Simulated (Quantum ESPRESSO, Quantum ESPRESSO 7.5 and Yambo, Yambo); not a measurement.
# MgF2 (Sellaite): G0W0 with Yambo, start to end

Aim: the G0W0 gap of MgF2 (Sellaite) on PBE, step by step.

Program: Quantum ESPRESSO 7.5 and Yambo 5.3.0. Level of theory: PBE and many-body steps on it, plane waves. Results are calculated unless marked as measured.

**1. The structure**

Symmetry: P4_2/mnm, No. 136, tetragonal system. The conventional cell has a = 4.625 Å, b = 4.625 Å, c = 3.052 Å, α = 90.00°, β = 90.00°, γ = 90.00°. Mg has 6 F at 1.98 to 2.00 Å nearest. Nearest to F lie 3 Mg at 1.98 to 2.00 Å. Farther neighbours and most contacts between anions are not listed.

The cell and positions come from the Crystallography Open Database and are kept as given unless a step says otherwise.

**2. Ground state**

This step: Quantum ESPRESSO 7.5; DFT, PBE, plane waves, norm-conserving pseudopotentials.

The ground-state density comes first.

The input, pw.in:

```
&control
  calculation = 'scf'
  prefix = 'x'
  outdir = 'o'
  pseudo_dir = 'pseudo'
/
&system
  ibrav = 0
  nat = 6
  ntyp = 2
  ecutwfc = 76.0
  nbnd = 31
  force_symmorphic = .true.
/
&electrons
  conv_thr = 1e-10
  electron_maxstep = 80
  mixing_beta = 0.5
/
ATOMIC_SPECIES
  Mg 24.305 Mg.upf
  F 18.998 F.upf
CELL_PARAMETERS angstrom
  4.6250000000 0.0000000000 0.0000000000
  0.0000000000 4.6250000000 0.0000000000
  0.0000000000 0.0000000000 3.0520000000
ATOMIC_POSITIONS crystal
  Mg 0.0000000000 0.0000000000 0.0000000000
  Mg 0.5000000000 0.5000000000 0.5000000000
  F 0.3030000000 0.3030000000 0.0000000000
  F 0.1970000000 0.8030000000 0.5000000000
  F 0.6970000000 0.6970000000 0.0000000000
  F 0.8030000000 0.1970000000 0.5000000000
K_POINTS automatic
  4 4 6 0 0 0
```

Launch:

```bash
$ OMP_NUM_THREADS=1 mpirun -n 4 pw.x -nk 4 -in pw.in > pw.out
```

The program printed:

```text
Program PWSCF v.7.5 starts

     This program is part of the open-source Quantum ESPRESSO suite
     for quantum simulation of materials; please cite
         "P. Giannozzi et al., J. Phys.:Condens. Matter 21 395502 (2009);
         "P. Giannozzi et al., J. Phys.:Condens. Matter 29 465901 (2017);
         "P. Giannozzi et al., J. Chem. Phys. 152 154105 (2020);
     in publications or presentations arising from this work. More details at
     Message from routine setup:
     using ibrav=0 with symmetry is DISCOURAGED, use correct ibrav instead

     G-vector sticks info

     bravais-lattice index     =            0
     lattice parameter (alat)  =       8.7400  a.u.
     unit-cell volume          =     440.5595 (a.u.)^3
     number of atoms/cell      =            6
     number of atomic types    =            2
     number of electrons       =        48.00
     number of Kohn-Sham states=           31
     kinetic-energy cutoff     =      76.0000  Ry
     charge density cutoff     =     304.0000  Ry
     scf convergence threshold =      1.0E-10
     mixing beta               =       0.5000
     number of iterations used =            8  plain     mixing
     Exchange-correlation= PBE
                           (   1   4   3   4   0   0   0)

     celldm(1)=   8.739983  celldm(2)=   0.000000  celldm(3)=   0.000000
     celldm(4)=   0.000000  celldm(5)=   0.000000  celldm(6)=   0.000000

     crystal axes: (cart. coord. in units of alat)
               a(1) = (   1.000000   0.000000   0.000000 )
               a(2) = (   0.000000   1.000000   0.000000 )
               a(3) = (   0.000000   0.000000   0.659892 )

     reciprocal axes: (cart. coord. in units 2 pi/alat)
               b(1) = (  1.000000  0.000000  0.000000 )
               b(2) = (  0.000000  1.000000  0.000000 )
               b(3) = (  0.000000  0.000000  1.515400 )
     Pseudo is Norm-conserving, Zval = 10.0
     Generated using ONCVPSP code by D. R. Hamann
     Using radial grid of 1510 points,  4 beta functions with:
     Pseudo is Norm-conserving + core correction, Zval =  7.0
     Generated using ONCVPSP code by D. R. Hamann
     Using radial grid of  832 points,  5 beta functions with:
     Mg               10.00    24.30500     Mg( 1.00)
     F                 7.00    18.99800     F ( 1.00)

      8 Sym. Ops., with inversion, found

   Cartesian axes

     site n.     atom                  positions (alat units)
         1        Mg     tau(   1) = (   0.0000000   0.0000000   0.0000000  )
         2        Mg     tau(   2) = (   0.5000000   0.5000000   0.3299459  )
         3        F      tau(   3) = (   0.3030000   0.3030000   0.0000000  )
         4        F      tau(   4) = (   0.1970000   0.8030000   0.3299459  )
         5        F      tau(   5) = (   0.6970000   0.6970000   0.0000000  )
         6        F      tau(   6) = (   0.8030000   0.1970000   0.3299459  )

     number of k points=    28
                       cart. coord. in units 2pi/alat
        k(    1) = (   0.0000000   0.0000000   0.0000000), wk =   0.0208333
        k(    2) = (   0.0000000   0.0000000   0.2525666), wk =   0.0416667
        k(    3) = (   0.0000000   0.0000000   0.5051332), wk =   0.0416667
        k(    4) = (   0.0000000   0.0000000  -0.7576999), wk =   0.0208333
        k(    5) = (   0.0000000   0.2500000   0.0000000), wk =   0.0833333
        k(    6) = (   0.0000000   0.2500000   0.2525666), wk =   0.1666667
        k(    7) = (   0.0000000   0.2500000   0.5051332), wk =   0.1666667
        k(    8) = (   0.0000000   0.2500000  -0.7576999), wk =   0.0833333
        k(    9) = (   0.0000000  -0.5000000   0.0000000), wk =   0.0416667
        k(   10) = (   0.0000000  -0.5000000   0.2525666), wk =   0.0833333
     [... 16 further rows ...]
        k(   27) = (  -0.2500000   0.2500000  -0.5051332), wk =   0.0833333
        k(   28) = (  -0.2500000   0.2500000   0.7576999), wk =   0.0416667

     Dense  grid:    39381 G-vectors     FFT dimensions: (  50,  50,  36)

     Initial potential from superposition of free atoms

     starting charge      47.9984, renormalised to      48.0000
     Starting wfcs are   26 randomized atomic wfcs +    5 random wfcs

     per-process dynamical memory:    44.1 Mb

     Self-consistent Calculation

     iteration #  1     ecut=    76.00 Ry     beta= 0.50

     total energy              =    -435.51918865 Ry
     estimated scf accuracy    <       0.61907716 Ry

     iteration #  2     ecut=    76.00 Ry     beta= 0.50

     total energy              =    -435.68743283 Ry
     estimated scf accuracy    <       0.05309227 Ry

     iteration #  3     ecut=    76.00 Ry     beta= 0.50

     total energy              =    -435.69503633 Ry
     estimated scf accuracy    <       0.00632072 Ry

     iteration #  4     ecut=    76.00 Ry     beta= 0.50

     total energy              =    -435.69545380 Ry
     estimated scf accuracy    <       0.00031453 Ry

     iteration #  5     ecut=    76.00 Ry     beta= 0.50

     total energy              =    -435.69552482 Ry
     estimated scf accuracy    <       0.00000526 Ry

     iteration #  6     ecut=    76.00 Ry     beta= 0.50

     total energy              =    -435.69552646 Ry
     estimated scf accuracy    <       0.00000004 Ry

     iteration #  7     ecut=    76.00 Ry     beta= 0.50

     total energy              =    -435.69552644 Ry
     estimated scf accuracy    <       0.00000008 Ry

     iteration #  8     ecut=    76.00 Ry     beta= 0.50

     total energy              =    -435.69552646 Ry
     estimated scf accuracy    <          6.7E-10 Ry

     iteration #  9     ecut=    76.00 Ry     beta= 0.50

     total energy              =    -435.69552646 Ry
     estimated scf accuracy    <          1.7E-09 Ry

     iteration # 10     ecut=    76.00 Ry     beta= 0.50

     End of self-consistent calculation

          k = 0.0000 0.0000 0.0000 (  4905 PWs)   bands (ev):

   -68.4821 -68.4812 -35.2777 -35.2777 -35.2486 -35.2486 -35.2454 -35.2423
   -18.2507 -17.4240 -17.4240 -17.3593  -1.6461  -0.0639   0.3304   0.3304
     0.5147   0.5439   1.1878   1.1878   1.6752   2.0852   2.0852   2.4127
     9.5641  14.7178  14.7178  16.2320  16.9051  18.2533  18.5090

          k = 0.0000 0.0000 0.2526 (  4928 PWs)   bands (ev):

   -68.4815 -68.4807 -35.2747 -35.2747 -35.2565 -35.2537 -35.2484 -35.2484
   -18.1502 -17.4088 -17.4088 -17.3723  -1.4751   0.1200   0.2704   0.4106
     0.4106   0.4426   0.9633   0.9633   1.1962   1.9958   1.9958   2.2792
    10.3558  15.3208  15.3208  16.5182  16.9648  18.1466  18.8697

          k = 0.0000 0.0000 0.5051 (  4920 PWs)   bands (ev):

   -68.4802 -68.4797 -35.2778 -35.2761 -35.2685 -35.2685 -35.2482 -35.2482
   -17.9008 -17.4446 -17.3780 -17.3780  -1.0448  -0.1046   0.0351   0.3684
     0.3684   0.4216   0.6173   0.8122   0.8122   1.7587   1.7587   1.8810
    12.1759  16.0722  16.6316  16.6316  17.2265  18.1503  19.4101

          k = 0.0000 0.0000-0.7577 (  4944 PWs)   bands (ev):

     [... further k-points ...]

     highest occupied, lowest unoccupied level (ev):     2.4127    9.5641

!    total energy              =    -435.69552646 Ry
     estimated scf accuracy    <          9.1E-12 Ry

     The total energy is the sum of the following terms:
     one-electron contribution =    -249.73291582 Ry
     hartree contribution      =     140.52307035 Ry
     xc contribution           =     -76.62227510 Ry
     ewald contribution        =    -249.86340589 Ry

     convergence has been achieved in  10 iterations

     XML data file, charge density, pseudopotentials, collected wavefunctions

=------------------------------------------------------------------------------=
   JOB DONE.
=------------------------------------------------------------------------------=
```

Wall time 18 s (4 MPI ranks of Arm Neoverse V1, shared host); peak memory 0.4 GiB; 72 s of CPU time.

This step gave:

| Property | Result |
| --- | --- |
| total energy | -5927.9396 eV |
| gap | 7.151 eV |
| k of the valence top | 0, 0, 0 |
| k of the conduction bottom | 0, 0, 0 |
| least direct gap | 7.151 eV |

The gap is direct, at Γ.

**3. Bands along the symmetry lines**

Levels along a band path, at the cheap level, show where the edges lie and whether the meshes to come will hold them.

The input, pw.in:

```
&control
  calculation = 'bands'
  prefix = 'x'
  outdir = 'o'
  pseudo_dir = 'pseudo'
/
&system
  ibrav = 0
  nat = 6
  ntyp = 2
  ecutwfc = 76.0
  nbnd = 30
  force_symmorphic = .true.
/
&electrons
  conv_thr = 1e-9
  electron_maxstep = 80
  diago_full_acc = .true.
  diago_thr_init = 5e-6
/
ATOMIC_SPECIES
  Mg 24.305 Mg.upf
  F 18.998 F.upf
CELL_PARAMETERS angstrom
  4.6250000000 0.0000000000 0.0000000000
  0.0000000000 4.6250000000 0.0000000000
  0.0000000000 0.0000000000 3.0520000000
ATOMIC_POSITIONS crystal
  Mg 0.0000000000 0.0000000000 0.0000000000
  Mg 0.5000000000 0.5000000000 0.5000000000
  F 0.3030000000 0.3030000000 0.0000000000
  F 0.1970000000 0.8030000000 0.5000000000
  F 0.6970000000 0.6970000000 0.0000000000
  F 0.8030000000 0.1970000000 0.5000000000
K_POINTS crystal
  75
  0.00000000 0.00000000 0.00000000 1
  0.00000000 0.06250000 0.00000000 1
  0.00000000 0.12500000 0.00000000 1
  0.00000000 0.18750000 0.00000000 1
  0.00000000 0.25000000 0.00000000 1
  0.00000000 0.31250000 0.00000000 1
  0.00000000 0.37500000 0.00000000 1
  0.00000000 0.43750000 0.00000000 1
  0.00000000 0.50000000 0.00000000 1
  0.06250000 0.50000000 0.00000000 1
  0.12500000 0.50000000 0.00000000 1
  0.18750000 0.50000000 0.00000000 1
  0.25000000 0.50000000 0.00000000 1
  0.31250000 0.50000000 0.00000000 1
  0.37500000 0.50000000 0.00000000 1
  0.43750000 0.50000000 0.00000000 1
  0.50000000 0.50000000 0.00000000 1
  0.43750000 0.43750000 0.00000000 1
  0.37500000 0.37500000 0.00000000 1
  0.31250000 0.31250000 0.00000000 1
  0.25000000 0.25000000 0.00000000 1
  0.18750000 0.18750000 0.00000000 1
  0.12500000 0.12500000 0.00000000 1
  0.06250000 0.06250000 0.00000000 1
  0.00000000 0.00000000 0.00000000 1
  0.00000000 0.00000000 0.06250000 1
  0.00000000 0.00000000 0.12500000 1
  0.00000000 0.00000000 0.18750000 1
  0.00000000 0.00000000 0.25000000 1
  0.00000000 0.00000000 0.31250000 1
  0.00000000 0.00000000 0.37500000 1
  0.00000000 0.00000000 0.43750000 1
  0.00000000 0.00000000 0.50000000 1
  0.00000000 0.06250000 0.50000000 1
  0.00000000 0.12500000 0.50000000 1
  0.00000000 0.18750000 0.50000000 1
  0.00000000 0.25000000 0.50000000 1
  0.00000000 0.31250000 0.50000000 1
  0.00000000 0.37500000 0.50000000 1
  0.00000000 0.43750000 0.50000000 1
  0.00000000 0.50000000 0.50000000 1
  0.06250000 0.50000000 0.50000000 1
  0.12500000 0.50000000 0.50000000 1
  0.18750000 0.50000000 0.50000000 1
  0.25000000 0.50000000 0.50000000 1
  0.31250000 0.50000000 0.50000000 1
  0.37500000 0.50000000 0.50000000 1
  0.43750000 0.50000000 0.50000000 1
  0.50000000 0.50000000 0.50000000 1
  0.43750000 0.43750000 0.50000000 1
  0.37500000 0.37500000 0.50000000 1
  0.31250000 0.31250000 0.50000000 1
  0.25000000 0.25000000 0.50000000 1
  0.18750000 0.18750000 0.50000000 1
  0.12500000 0.12500000 0.50000000 1
  0.06250000 0.06250000 0.50000000 1
  0.00000000 0.00000000 0.50000000 1
  0.00000000 0.50000000 0.00000000 1
  0.00000000 0.50000000 0.06250000 1
  0.00000000 0.50000000 0.12500000 1
  0.00000000 0.50000000 0.18750000 1
  0.00000000 0.50000000 0.25000000 1
  0.00000000 0.50000000 0.31250000 1
  0.00000000 0.50000000 0.37500000 1
  0.00000000 0.50000000 0.43750000 1
  0.00000000 0.50000000 0.50000000 1
  0.50000000 0.50000000 0.00000000 1
  0.50000000 0.50000000 0.06250000 1
  0.50000000 0.50000000 0.12500000 1
  0.50000000 0.50000000 0.18750000 1
  0.50000000 0.50000000 0.25000000 1
  0.50000000 0.50000000 0.31250000 1
  0.50000000 0.50000000 0.37500000 1
  0.50000000 0.50000000 0.43750000 1
  0.50000000 0.50000000 0.50000000 1
```

The program printed:

```text
[banner, memory and clock lines left out]
Program PWSCF v.7.5 starts

     Atomic positions and unit cell read from directory:
     o/x.save/

     Message from routine setup:
     using ibrav=0 with symmetry is DISCOURAGED, use correct ibrav instead

     G-vector sticks info

     bravais-lattice index     =            0
     lattice parameter (alat)  =       8.7400  a.u.
     unit-cell volume          =     440.5595 (a.u.)^3
     number of atoms/cell      =            6
     number of atomic types    =            2
     number of electrons       =        48.00
     number of Kohn-Sham states=           30
     kinetic-energy cutoff     =      76.0000  Ry
     charge density cutoff     =     304.0000  Ry
     Exchange-correlation= PBE
                           (   1   4   3   4   0   0   0)

     celldm(1)=   8.739983  celldm(2)=   0.000000  celldm(3)=   0.000000
     celldm(4)=   0.000000  celldm(5)=   0.000000  celldm(6)=   0.000000

     crystal axes: (cart. coord. in units of alat)
               a(1) = (   1.000000   0.000000   0.000000 )
               a(2) = (   0.000000   1.000000   0.000000 )
               a(3) = (   0.000000   0.000000   0.659892 )

     reciprocal axes: (cart. coord. in units 2 pi/alat)
               b(1) = (  1.000000  0.000000  0.000000 )
               b(2) = (  0.000000  1.000000  0.000000 )
               b(3) = (  0.000000  0.000000  1.515400 )
     Pseudo is Norm-conserving, Zval = 10.0
     Generated using ONCVPSP code by D. R. Hamann
     Using radial grid of 1510 points,  4 beta functions with:
     Pseudo is Norm-conserving + core correction, Zval =  7.0
     Generated using ONCVPSP code by D. R. Hamann
     Using radial grid of  832 points,  5 beta functions with:
     Mg               10.00    24.30500     Mg( 1.00)
     F                 7.00    18.99800     F ( 1.00)

      8 Sym. Ops., with inversion, found

   Cartesian axes

     site n.     atom                  positions (alat units)
         1        Mg     tau(   1) = (   0.0000000   0.0000000   0.0000000  )
         2        Mg     tau(   2) = (   0.5000000   0.5000000   0.3299459  )
         3        F      tau(   3) = (   0.3030000   0.3030000   0.0000000  )
         4        F      tau(   4) = (   0.1970000   0.8030000   0.3299459  )
         5        F      tau(   5) = (   0.6970000   0.6970000   0.0000000  )
         6        F      tau(   6) = (   0.8030000   0.1970000   0.3299459  )

     number of k points=    75
                       cart. coord. in units 2pi/alat
        k(    1) = (   0.0000000   0.0000000   0.0000000), wk =   0.0266667
        k(    2) = (   0.0000000   0.0625000   0.0000000), wk =   0.0266667
        k(    3) = (   0.0000000   0.1250000   0.0000000), wk =   0.0266667
[...]
[... 63 further rows ...]
        k(   74) = (   0.5000000   0.5000000   0.6629874), wk =   0.0266667
        k(   75) = (   0.5000000   0.5000000   0.7576999), wk =   0.0266667

     Dense  grid:    39381 G-vectors     FFT dimensions: (  50,  50,  36)

     The potential is recalculated from file :
     o/x.save/charge-density

     Starting wfcs are   26 randomized atomic wfcs +    4 random wfcs

     Band Structure Calculation

     End of band structure calculation

          k = 0.0000 0.0000 0.0000 (  4905 PWs)   bands (ev):

   -68.4821 -68.4812 -35.2777 -35.2777 -35.2486 -35.2486 -35.2454 -35.2423
   -18.2507 -17.4240 -17.4240 -17.3593  -1.6461  -0.0639   0.3304   0.3304
     0.5147   0.5439   1.1878   1.1878   1.6752   2.0851   2.0851   2.4127
     9.5641  14.7178  14.7179  16.2320  16.9051  18.2533

          k = 0.0000 0.0625 0.0000 (  4921 PWs)   bands (ev):

[...]
9.6145  14.6358  14.7433  16.2542  16.9544  18.2785

          k = 0.0000 0.1250 0.0000 (  4899 PWs)   bands (ev):

[...]
9.7617  14.4148  14.8191  16.3025  17.0904  18.3580

[...]
k = 0.5000 0.5000 0.6630 (  4960 PWs)   bands (ev):

[...]
15.6314  15.6314  15.6614  15.6614  17.2633  17.2633

          k = 0.5000 0.5000 0.7577 (  4960 PWs)   bands (ev):

[...]
-17.5770 -17.5770 -17.4059 -17.4059  -1.3284  -1.3284  -0.5934  -0.5934
     0.9467   0.9467   1.0108   1.0108   1.8093   1.8093   1.9313   1.9313
    15.7748  15.7748  15.7927  15.7927  17.0634  17.0634

     XML data file, pseudopotentials, collected wavefunctions
```

It took 11 s on 4 MPI ranks; peak memory 0.31 GiB; 45 s of CPU time.

This step gave:

| Property | Result |
| --- | --- |
| gap | 7.151 eV |
| k of the valence top | 0, 0, 0 |
| k of the conduction bottom | 0, 0, 0 |
| least direct gap | 7.151 eV |

The gap is 7.151 eV, as in the run before at this level.

The electronic bands at the labelled points (eV, zero at the top of the highest filled band):

| point | band 21 | band 22 | band 23 | band 24 | band 25 | band 26 | band 27 | band 28 |
| --- | --- | --- | --- | --- | --- | --- | --- | --- |
| Γ | -0.74 | -0.33 | -0.33 | 0.00 | 7.15 | 12.31 | 12.31 | 13.82 |
| halfway | -0.82 | -0.81 | -0.37 | -0.14 | 7.89 | 11.31 | 12.70 | 13.96 |
| X | -0.98 | -0.98 | -0.38 | -0.38 | 9.55 | 9.55 | 13.56 | 13.56 |
| halfway | -1.07 | -1.07 | -0.51 | -0.51 | 10.04 | 10.04 | 12.75 | 12.75 |
| M | -0.95 | -0.95 | -0.77 | -0.77 | 11.25 | 11.25 | 11.34 | 11.34 |
| halfway | -1.06 | -0.89 | -0.49 | -0.27 | 8.53 | 11.69 | 11.76 | 13.78 |
| Γ | -0.74 | -0.33 | -0.33 | 0.00 | 7.15 | 12.31 | 12.31 | 13.82 |
| halfway | -1.61 | -0.52 | -0.52 | -0.30 | 8.78 | 13.54 | 13.54 | 14.10 |
| Z | -1.14 | -1.14 | -0.85 | -0.85 | 11.88 | 11.88 | 15.01 | 15.01 |
| halfway | -0.94 | -0.94 | -0.76 | -0.76 | 12.17 | 12.17 | 14.51 | 14.51 |
| R | -0.73 | -0.73 | -0.66 | -0.66 | 12.79 | 12.79 | 13.49 | 13.49 |
| halfway | -0.71 | -0.71 | -0.57 | -0.57 | 12.95 | 12.95 | 13.52 | 13.52 |
| A | -0.60 | -0.60 | -0.48 | -0.48 | 13.36 | 13.36 | 13.38 | 13.38 |
| halfway | -0.87 | -0.76 | -0.70 | -0.69 | 12.36 | 12.45 | 14.29 | 14.54 |
| Z | -1.14 | -1.14 | -0.85 | -0.85 | 11.88 | 11.88 | 15.01 | 15.01 |
| jump to X | -0.98 | -0.98 | -0.38 | -0.38 | 9.55 | 9.55 | 13.56 | 13.56 |
| halfway | -0.92 | -0.92 | -0.47 | -0.47 | 10.71 | 10.71 | 14.62 | 14.62 |
| R | -0.73 | -0.73 | -0.66 | -0.66 | 12.79 | 12.79 | 13.49 | 13.49 |
| jump to M | -0.95 | -0.95 | -0.77 | -0.77 | 11.25 | 11.25 | 11.34 | 11.34 |
| halfway | -0.69 | -0.69 | -0.63 | -0.63 | 12.15 | 12.15 | 12.21 | 12.21 |
| A | -0.60 | -0.60 | -0.48 | -0.48 | 13.36 | 13.36 | 13.38 | 13.38 |

[end of part 1 of 3]

[Paths, hosts, dates, memory and timing lines, banners, echoed tables and standing remarks are left out of the program output.]

[Logs are printed without paths, hosts, clocks, repeated set-up lines and the standing remarks that a program may print on its own settings, such as how far it seeks lower states.]

[Runs of the session that timed out or met a known fault of the program may be left out.]

[Hosts, paths, dates, database ids (printed as entryN), source tags and the programs' standing remarks are cut or masked in the printed files.]
